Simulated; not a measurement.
```
Bands by layer and vacuum level of monolayer SiS2
1.0
     7.94686    0.00000    0.00000
     0.00000    5.87957    0.00000
     0.00000    0.00000   18.01917
S Si
8 4
Direct
  0.35590 0.65640 0.58314
  0.14410 0.15640 0.58314
  0.89668 0.69126 0.57714
  0.60332 0.19126 0.57714
  0.39668 0.27734 0.42286
  0.10332 0.77734 0.42286
  0.85590 0.31220 0.41686
  0.64410 0.81220 0.41686
  0.13590 0.81645 0.53985
  0.36410 0.31645 0.53985
  0.63590 0.15215 0.46015
  0.86410 0.65215 0.46015
# method: DFT, PBEsol, plane-wave PAW, default files, scalar-relativistic
# program: unnamed code
# settings: cutoff 420 eV, 4×6×1 k-mesh, Fermi-Dirac occupations, smearing width 0.02 eV, photon energies (21.2, 40.8, 1486.7, 2150, 5414.7) eV, gaussian fwhm 0.2 eV, lorentzian fwhm at zero 0.1 eV, lorentzian slope 0.08 eV per eV, sample temperature 300 K, light linear, emission gaussian fwhm 0.2 eV, DOS method Gaussian, spectral half width 0.08 eV, supercell matrix ([1, 0, 0], [0, 1, 0], [0, 0, 1]), primitive lattice ([7.946856, 0.0, 0.0], [0.0, 5.879571, 0.0], [0.0, 0.0, 18.019175]) Å, paw
# cost: 1 run, 41 s in all on 4 threads of Arm Neoverse V1, shared host (the runs of this entry)
# notes: The program’s warnings: xc potential rough in thin density. The affinity uses the Kohn–Sham gap, which is too small, so the true affinity is lower and the true ionisation potential usually higher.
# ionisation potential: 6.57 eV
# electron affinity (Kohn–Sham): 3.27 eV
```

[Logs are printed without paths, hosts, clocks, repeated set-up lines and the standing remarks that a program may print on its own settings, such as how far it seeks lower states.]

[Hosts, paths, dates, database ids (printed as entryN), source tags and the programs' standing remarks are cut or masked in the printed files.]

[Maps of the electrostatic potential energy from the program leave out the sawtooth potential of an applied field or a dipole correction, so their vacuum need not be flat; work functions include it.]
